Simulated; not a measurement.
## Si_Mg in MgH2 (Pbcn): charge-transition levels and formation energies

Aim: at which Fermi levels does Si_Mg in MgH2 (Pbcn) change its charge? The model is a cell of 96 host atoms with 1 Mg taken out and 1 Si put in.

Main program and level: unnamed code; place-levels on PBEsol runs: charge-transition levels and formation energies with image-charge correction and potential alignment at the atomic sites.

## (1) The starting structure

The cell holds 96 atoms: 31 Mg, 64 H and 1 Si. Its edges and angles: a = 8.952 Å, b = 10.787 Å, c = 9.789 Å, α = 90.0°, β = 90.0°, γ = 90.0°. It derives from MgH2 (space group Pbcn). Nearest the centre at fractional (0.500, 0.665, 0.375): Si76 at 0.00 Å, H33 at 1.90 Å, H84 at 1.90 Å, H35 at 1.94 Å, H94 at 1.94 Å, H31 at 1.99 Å, H78 at 1.99 Å, Mg86 at 3.06 Å.

The host's dielectric constants go in as inputs: (4.23, 4.33, 4.34) for the electrons alone, (11.82, 11.40, 11.83) with the ions, from a response run on this crystal (DFPT, PBEsol) at that run's own cell.

The cell's shortest repeat is 9.0 Å.

## (2) Charge states

A transition level is the Fermi level at which two charge states cost the same, so each charge needs its own total energy, at its own relaxed structure.

Each atom starts 0.05 Å or so off its site in a random direction: a symmetric start keeps its symmetry, and would miss off-centre moves and Jahn–Teller distortions. Forces are taken at one point at (¼, ¼, ¼). The cell holds 1 electron fewer than the neutral one, with a uniform background that keeps it neutral on the whole. The electron count is odd, so at least one spin is unpaired; this run locks the moment at 1 μB.

The sampling was tested on the host first: at the k-points planned (1x1x1 shifted 0.25 0.25 0.25) its energy lies 0.000 eV an atom from the dense-mesh value, under the bound of 0.02 eV set for this test; that bounds the host's error, not the defect's.

One of the inputs; charge, spin and start change from state to state.

Contents of qp1_M1.relax/input.yaml:

```yaml
crystal:
  lattice:
    - [8.95206302, 0.0, 0.0]
    - [0.0, 10.78733776, 0.0]
    - [0.0, 0.0, 9.78929049]
  atoms:
    - { symbol: Mg, position: [0.25, 0.41523406, 0.375] }
    - { symbol: Mg, position: [0.0, 0.33476594, 0.125] }
[... 2 atom lines left out ...]
    - { symbol: H, position: [0.36499793, 0.4469636, 0.21055013] }
[... 19 atom lines left out ...]
    - { symbol: Mg, position: [0.25, 0.91523406, 0.375] }
[... 1 atom line left out ...]
    - { symbol: Mg, position: [0.25, 0.58476594, 0.125] }
[... 3 atom lines left out ...]
    - { symbol: H, position: [0.38500207, 0.8030364, 0.46055013] }
[... 1 atom line left out ...]
    - { symbol: H, position: [0.36499793, 0.5530364, 0.46055013] }
[... 1 atom line left out ...]
    - { symbol: H, position: [0.38500207, 0.6969636, 0.21055013] }
[... 3 atom lines left out ...]
    - { symbol: Mg, position: [0.25, 0.58476594, 0.625] }
[... 7 atom lines left out ...]
    - { symbol: H, position: [0.38500207, 0.6969636, 0.71055013] }
[... 20 atom lines left out ...]
    - { symbol: H, position: [0.63500207, 0.4469636, 0.53944987] }
[... 4 atom lines left out ...]
    - { symbol: Mg, position: [0.75, 0.91523406, 0.375] }
    - { symbol: Mg, position: [0.5, 0.83476594, 0.125] }
    - { symbol: Mg, position: [0.75, 0.58476594, 0.125] }
    - { symbol: Si, position: [0.5, 0.66523406, 0.375] }
[... 1 atom line left out ...]
    - { symbol: H, position: [0.61499793, 0.8030364, 0.28944987] }
[... 3 atom lines left out ...]
    - { symbol: H, position: [0.61499793, 0.6969636, 0.03944987] }
[... 1 atom line left out ...]
    - { symbol: H, position: [0.63500207, 0.5530364, 0.28944987] }
[... 1 atom line left out ...]
    - { symbol: Mg, position: [0.5, 0.83476594, 0.625] }
    - { symbol: Mg, position: [0.75, 0.58476594, 0.625] }
[... 6 atom lines left out ...]
    - { symbol: H, position: [0.61499793, 0.6969636, 0.53944987] }
[... 1 atom line left out ...]
    - { symbol: H, position: [0.63500207, 0.5530364, 0.78944987] }
  host:
    repeats: [2, 2, 2]
    atoms:
      - { symbol: Mg, position: [0.5, 0.83046813, 0.75] }
      - { symbol: Mg, position: [0.0, 0.66953187, 0.25] }
      # ... 10 more atoms of the perfect host
total_charge: 1
basis:
  ecutwfc: 420
  xc_grid: 2
hamiltonian:
  xc: pbesol
kpoints:
  mp_grid: { grid: [1, 1, 1], shift: [0.25, 0.25, 0.25] }
magnetization:
  spin_polarized: true
  initial_magnetization: 1
  spin_locking: { lock_magnetization: hard }
scf:
  occupations: { method: fixed }
  max_iter: 60
output:
  forces: true
  charged_corrections:
    epsilon: [4.23, 4.33, 4.34]
    static_epsilon: [11.82, 11.4, 11.83]
    defect_position: [0.5, 0.665234, 0.375]
relax:
  f_tol: 0.02
  max_steps: 80
  random_displacement: { amplitude: 0.05, seed: 610 }
checkpoint:
  write: "../qp1_M1.relax.run"
  compress: false
  write_wavefunctions: true
  write_every: 100000
```

The run is started by

```
$ dft run input.yaml --threads 4 --pin off --max-ram 7536MiB --backend cpu --events-out ev --progress --plain --runs-dir out
```

Defect states can disperse in a cell of this size, so the energy is taken again at a 2×2×2 shifted mesh, on the relaxed structure.

The run of this state that the levels use, under PBEsol:

Contents of qp1_M1.point/input.yaml:

```yaml
crystal:
  checkpoint: "../qp1_M1.relax.run"
  host: checkpoint
total_charge: 1
basis:
  ecutwfc: 420
  xc_grid: 2
hamiltonian:
  xc: pbesol
kpoints:
  mp_grid: { grid: [2, 2, 2], shift: [0.5, 0.5, 0.5] }
magnetization:
  spin_polarized: true
  initial_magnetization: 1
  spin_locking: { lock_magnetization: hard }
scf:
  occupations: { method: fermi_dirac, width: 0.01 }
  max_iter: 60
output:
  forces: true
  eigenvalues: true
  charged_corrections:
    epsilon: [4.23, 4.33, 4.34]
    static_epsilon: [11.82, 11.4, 11.83]
    defect_position: [0.5, 0.665234, 0.375]
  eigenstates: { localisation: true }
  populations: true
  efg: {}
  band_densities: [{ bands: [v1, v1] }, { bands: [c1, c1] }]
  write_density: true
  write_potential: true
  volumetric_format: npy
  elf: true
checkpoint:
  read: "../qp1_M1.relax.run"
  write: "../qp1_M1.point.run"
  compress: false
  write_wavefunctions: false
  write_every: 100000
```

Relaxations under PBEsol at one point at (¼, ¼, ¼); times on 4 threads of Arm Neoverse V1, shared host:

```csv
charge,moment (μB),occupations,outcome,steps,largest displacement against the far atoms (Å),time
0,0,fixed,converged,8,0.23,71 s
+1,1,fixed,converged,5,0.33,1.7 min
+2,0,fixed,converged,7,0.44,62 s
```

Single points under PBEsol at a 2×2×2 shifted mesh; times on 4 threads of Arm Neoverse V1, shared host:

```csv
charge,moment (μB),occupations,outcome,time
0,0,fermi-dirac,converged,76 s
+1,1,fermi-dirac,converged,2.9 min
+2,0,fermi-dirac,converged,74 s
```

Distances (Å) from Si76 to the nearest atoms after relaxation with PBEsol:

```csv
charge,moment (μB),1.,2.,3.,4.,5.,6.
0,0,H 1.76,H 1.76,H 1.80,H 1.89,H 1.97,H 1.97
+1,1,H 1.67,H 1.67,H 1.68,H 1.68,H 1.71,H 1.71
+2,0,H 1.60,H 1.60,H 1.63,H 1.63,H 1.65,H 1.66
```

## (3) Placing the levels, PBEsol

A charged cell interacts with its images and the background, and its potential has another zero than the host's. place-levels removes the first by a point-charge model, screened by the static dielectric constant since the ions have relaxed around the charge, and the second by comparing potentials at atoms far from the defect.

The host is a run of the defect-free crystal in the same cutoffs, grids and k-points, so that basis and sampling errors cancel in part in the differences. Its band edges come from a run of the primitive cell that searches the zone for them. The host is run in a cell of 24 atoms on a matching mesh. Chemical potentials are energies per atom of Mg (hcp) and Si (diamond), run with the same functional and cutoff.

Contents of levels.point.yaml:

```yaml
host:
  run: host.point.run
  levels_from: { run: edges.point.run }
states: [q0.point.run, qp1_M1.point.run, qp2.point.run]
geometry_from:
  q0.point.run: q0.relax.run
  qp1_M1.point.run: qp1_M1.relax.run
  qp2.point.run: qp2.relax.run
  host.point.run: host.relax.run
chemical_potentials:
  Mg:
    energy: -1912.053531
    dataset: "<sha256 of the dataset>"
  Si:
    energy: -621.491642
    dataset: "<sha256 of the dataset>"
epsilon: [4.23, 4.33, 4.34]
static_epsilon: [11.82, 11.4, 11.83]
vertical:
  - { from: qp1_M1.point.run, to: qp1_M1.point_neutral.run }
  - { from: qp2.point.run, to: qp2.point_neutral.run }
```

The run is started by

```
$ dft place-levels levels.point.yaml -- --threads 4 --pin off --max-ram 7536MiB
```

Numbers of over 12 decimals in the logs are rounded to 6 here.

The program printed:

```text
[... repeated set-up lines and file paths are left out, and long positions are rounded to six places ...]
(+2/+1) 2.485 eV above the valence edge, 0.915 eV under the conduction edge; not on the lower envelope
(+1/0) 2.473 eV above the valence edge, 0.927 eV under the conduction edge; not on the lower envelope
(+2/0) 2.479 eV above the valence edge, 0.921 eV under the conduction edge: charges between them are lowest nowhere
formation energy of charge +2: -1.837 eV with the Fermi level at the valence edge
formation energy of charge +1: +0.648 eV with the Fermi level at the valence edge
formation energy of charge 0: +3.121 eV with the Fermi level at the valence edge
vertical +1 to 0: no energy, since no alignment is typed
  the change from vertical[0].from (qp1_M1.point.run) to vertical[0].to (qp1_M1.point_neutral.run): by its spins about the atoms it stands at 0.499 0.674 0.375, with an rms radius of about 3.2 Å (1.8 1.8 2.0 Å across the planes of the cell's vectors); [...]
vertical +2 to 0: no energy, since no alignment is typed
  the change from vertical[1].from (qp2.point.run) to vertical[1].to (qp2.point_neutral.run): by its potential at epsilon [4.23, 4.33, 4.34] it stands at 0.500 0.674 0.375, with an rms radius of about 3.7 Å (2.1 2.0 2.3 Å across the planes of the cell's [...]
  edges by pbesol of host.levels_from (edges.point.run), its mesh sampled to repeats of 26.86 Å (the valence edge +0.253 eV and the conduction edge -0.394 eV from those of the host's own run), gap 3.400 eV; the host is sampled to repeats of 26.53 Å
  the defect's cells are sampled to repeats of 26.53 Å, like sampling
  charge +2: -60920.7572 eV with its correction of +0.634 eV, at epsilon [11.82, 11.4, 11.83], aligned at sites: -0.0355 eV, mean over 53 atomic sites at or beyond 4.48 Å from the defect at [0.5000, 0.6652, 0.3750], with +0.000000 for the charge's moments and [...]
  charge +1: -60915.9404 eV with its correction of +0.175 eV, at epsilon [11.82, 11.4, 11.83], aligned at sites: -0.0010 eV, mean over 53 atomic sites at or beyond 4.48 Å from the defect at [0.5000, 0.6652, 0.3750], with +0.003890 for the charge's moments and [...]
  charge 0: +0.000 eV for its dipole among its images, +0.003 omitted
  of states[2] (qp2.point.run): it parts from the run at its places by a charge that spreads by about 2.3 Å along one vector (1.7 Å or more is wide), by its potential at epsilon [4.23, 4.33, 4.34], taken for that of held ions (one typed too small widens it), [...]
  of states[1] (qp1_M1.point.run): it parts from the run at its places by a charge that spreads by about 2 Å along one vector (1.7 Å or more is wide), by the spins about the atoms, where the cell does not tell a trapped carrier from a band state. [...]
  of states[0] (q0.point.run): its displacements don't fall off away from the defect: farther atoms stand 0.017 Å off the host's places. [...]
  of vertical[0].from (qp1_M1.point.run): its displacements don't fall off away from the defect: farther atoms stand 0.021 Å off the host's places. [...]
  of vertical[0].to (qp1_M1.point_neutral.run): its displacements don't fall off away from the defect: farther atoms stand 0.021 Å off the host's places. [...]
  of vertical[1].from (qp2.point.run): its displacements don't fall off away from the defect: farther atoms stand 0.034 Å off the host's places. [...]
  of vertical[1].to (qp2.point_neutral.run): its displacements don't fall off away from the defect: farther atoms stand 0.034 Å off the host's places. [...]
```

Elapsed: 0.42 s, on 4 threads of Arm Neoverse V1, shared host.

Levels between the charges placed, in eV above the valence top:

```csv
,gap (eV),(+2/+1),(+1/0)
PBEsol,3.40,2.49,2.47
```

Corrections by state:

```csv
charge,moment (μB),image terms and alignment (eV),band filling (eV),ε used,"over the lowest of its charge, as the program ranks them, band filling apart (eV)"
+2,0.0,0.634,-,"principal values (11.40, 11.82, 11.83)",0.000
+1,1.0,0.175,-,"principal values (11.40, 11.82, 11.83)",0.000
0,0.0,0.000,-,-,0.000
```

The charged structures listed were also run neutral, and place-levels reads from each pair, by the potential or the spins, how wide the charge is by which they differ; that can be the carrier of either run.

```csv
charge,rms radius (Å),spread where it is widest against the cell (Å),wide from (Å),reading
+2,3.7,2.34,1.70,wide
+1,3.2,1.98,1.70,wide
```

The neutral runs of these pairs need not share the spin of the lowest neutral state, and very wide values only mean spread over the cell.

From the program's caveats on the states, each cut to its opening words:

- charge +2: it parts from the run at its places by a charge that spreads by about 2.3 Å along one vector (1.7 Å or more is wide), by its potential at epsilon [4.23, 4.33, [...]
- charge +2: its displacements don't fall off away from the defect: farther atoms stand 0.034 Å off the host's places
- charge +1 (1 μB): it parts from the run at its places by a charge that spreads by about 2 Å along one vector (1.7 Å or more is wide), by the spins about the atoms, where the [...]
- charge +1 (1 μB): its displacements don't fall off away from the defect: farther atoms stand 0.021 Å off the host's places
- charge 0: its displacements don't fall off away from the defect: farther atoms stand 0.017 Å off the host's places

The host's formation energy from the elements is -0.209 eV per atom; it sets how far the chemical potentials can move.

Limit set by the element alone; other compounds of these elements are not counted. Chemical potentials from the elements' reference states: H 0.00 eV, Mg -0.63 eV, Si 0.00 eV. Formation energies (H-rich), with the Fermi level at the valence top and at the conduction bottom (gap 3.40 eV):

```csv
charge,at valence top (eV),at conduction bottom (eV),correction included (eV)
+2,-2.47,4.34,0.63
+1,0.02,3.42,0.18
0,2.49,2.49,0.00
```

(Fermi level (eV), lowest formation energy (eV)): (0.00, -2.47), (0.31, -1.85), (0.62, -1.23), (0.93, -0.61), (1.24, 0.01), (1.54, 0.62), (1.86, 1.25), (2.16, 1.86), (2.47, 2.48), (2.78, 2.49), (3.09, 2.49), (3.40, 2.49)

Limit set by the element alone; other compounds of these elements are not counted. Chemical potentials from the elements' reference states: Mg 0.00 eV, H -0.31 eV, Si 0.00 eV. Formation energies (Mg-rich), with the Fermi level at the valence top and at the conduction bottom (gap 3.40 eV):

```csv
charge,at valence top (eV),at conduction bottom (eV),correction included (eV)
+2,-1.84,4.96,0.63
+1,0.65,4.05,0.18
0,3.12,3.12,0.00
```

```
Fermi level (eV)  lowest formation energy (eV)
            0.00                         -1.84
            0.31                         -1.22
            0.62                         -0.60
            0.93                          0.02
            1.24                          0.63
            1.54                          1.25
            1.86                          1.88
            2.16                          2.49
            2.47                          3.11
            2.78                          3.12
            3.09                          3.12
            3.40                          3.12
```

## (4) Effect of the sampling

The relaxations' own energies give the levels at their sampling, for comparison.

Contents of levels.relax_mesh.yaml:

```yaml
host:
  run: host.relax.run
  levels_from: { run: edges.relax.run }
states: [q0.relax.run, qp1_M1.relax.run, qp2.relax.run]
chemical_potentials:
  Mg:
    energy: -1912.053531
    dataset: "<sha256 of the dataset>"
  Si:
    energy: -621.491642
    dataset: "<sha256 of the dataset>"
```

The run is started by

```
$ dft place-levels levels.relax_mesh.yaml -- --threads 4 --pin off --max-ram 7536MiB
```

The program printed:

```text
(+2/+1) 2.451 eV above the valence edge, 0.950 eV under the conduction edge
(+1/0) 2.456 eV above the valence edge, 0.944 eV under the conduction edge
formation energy of charge +2: -1.836 eV with the Fermi level at the valence edge
formation energy of charge +1: +0.615 eV with the Fermi level at the valence edge
formation energy of charge 0: +3.071 eV with the Fermi level at the valence edge
  edges by pbesol of host.levels_from (edges.relax.run), its mesh sampled to repeats of 26.86 Å (the valence edge +0.253 eV and the conduction edge -0.394 eV from those of the host's own run), gap 3.400 eV; the host is sampled to repeats of 13.27 Å
[... the lines on each state left out ...]
```

Elapsed: 0.15 s, on 4 threads.

Levels between neighbouring charges, in eV above the valence top:

```csv
,gap (eV),(+2/+1),(+1/0)
"one point at (¼, ¼, ¼)",3.40,2.45,2.46
a 2×2×2 shifted mesh,3.40,2.49,2.47
```

Going from one point at (¼, ¼, ¼) to a 2×2×2 shifted mesh moves the levels that carry no band-filling term by up to 0.03 eV and formation energies against the elements by up to 0.05 eV.

## (5) A changed set-up

In this try the input is made faulty on purpose, to show what that does.

A choice is tested by changing it alone.

levels.try0.yaml is levels.point.yaml with these lines changed:

```diff
-static_epsilon: [11.82, 11.4, 11.83]
+static_epsilon: [4.23, 4.33, 4.34]
```

The run is started by

```
$ dft place-levels levels.try0.yaml -- --threads 4 --pin off --max-ram 7536MiB
```

The program printed:

```text
(+2/+1) 1.894 eV above the valence edge, 1.507 eV under the conduction edge
(+1/0) 2.281 eV above the valence edge, 1.120 eV under the conduction edge
formation energy of charge +2: -1.053 eV with the Fermi level at the valence edge
formation energy of charge +1: +0.841 eV with the Fermi level at the valence edge
formation energy of charge 0: +3.121 eV with the Fermi level at the valence edge
vertical +1 to 0: no energy, since no alignment is typed
vertical +2 to 0: no energy, since no alignment is typed
[...]
[... the lines on each state left out ...]
```

Wall time 0.4 s (4 threads of Arm Neoverse V1, shared host).

The change: the electronic dielectric constant for relaxed ions.

Levels in eV above the valence top; the changed ones are not the defect's:

```csv
,gap (eV),(+2/+1),(+1/0)
changed,3.40,1.89,2.28
as set up,3.40,2.49,2.47
```

The largest shift is 0.59 eV.

## (6) A changed set-up

A choice is tested by changing it alone.

levels.try1.yaml is levels.point.yaml with these lines changed:

```diff
-epsilon: [4.23, 4.33, 4.34]
-static_epsilon: [11.82, 11.4, 11.83]
+epsilon: 500.0
+static_epsilon: 500.0
```

The run is started by

```
$ dft place-levels levels.try1.yaml -- --threads 4 --pin off --max-ram 7536MiB
```

The program printed:

```text
[...]
formation energy of charge +2: -2.277 eV with the Fermi level at the valence edge
formation energy of charge +1: +0.537 eV with the Fermi level at the valence edge
formation energy of charge 0: +3.121 eV with the Fermi level at the valence edge
vertical +1 to 0: no energy, since no alignment is typed
vertical +2 to 0: no energy, since no alignment is typed
[...]
[... the lines on each state left out ...]
```

Wall time 0.39 s (4 threads of Arm Neoverse V1, shared host).

The change: a very large dielectric constant, which removes the point-charge term and changes the alignment.

Levels in eV above the valence top; the changed ones are not the defect's:

```csv
,gap (eV),(+2/+1),(+1/0)
changed,3.40,2.81,2.58
as set up,3.40,2.49,2.47
```

The largest shift is 0.33 eV.

## (7) Summary of results

* gap of the host: 3.40 eV (PBEsol)
* level (plus 2/plus 1): 2.49 eV above the valence top, not a change between lowest states
* level (plus 1/0): 2.47 eV above the valence top, not a change between lowest states
* level (plus 2/0): 2.48 eV above the valence top
* lowest of the charges placed, just above the valence top (0.02 eV): +2
* lowest of the charges placed, just below the conduction bottom (0.02 eV): 0
* lowest formation energy at mid-gap of the charges run, H-rich: 0.93 eV
* lowest formation energy at mid-gap of the charges run, Mg-rich: 1.56 eV

Of the charges placed (0, +1 and +2), the lowest changes at 2.48 eV (+2/0) above the valence top, in a gap of 3.40 eV. (+2/0) passes over charge +1, which lies 0.01 eV above the two there; a lower structure or spin state of it, if missed, would change that. Charges above +2 and below 0 were not placed, so these runs say nothing of levels that involve them. States placed: +2 at 0 μB; +1 at 1 μB; 0 at 0 μB. Other spin states or structures, where not listed, weren't placed. Si is taken at its element; compounds, which aren't counted here, bound the chemical potentials and would shift these formation energies. Going from one point at (¼, ¼, ¼) to a 2×2×2 shifted mesh moves the levels that carry no band-filling term by up to 0.03 eV and formation energies against the elements by up to 0.05 eV. Limits: the images are only 9.0 Å apart; PBEsol makes the gap too small and tends to spread out bound carriers.

[Logs are printed without paths, hosts, clocks, repeated set-up lines and the standing remarks that a program may print on its own settings, such as how far it seeks lower states.]

[Hosts, paths, dates, database ids (printed as entryN), source tags and the programs' standing remarks are cut or masked in the printed files.]

[Where a table of states has a column of steps, it counts the stored structures, which are thinned; the runs took as many ionic steps or more.]

[A defect's name tells the site on which it was built; relaxed atoms can leave that site.]

[For some hosts the program warned that the k-mesh of the response run may be too coarse for force constants and the static dielectric constant; such warnings are not shown here.]
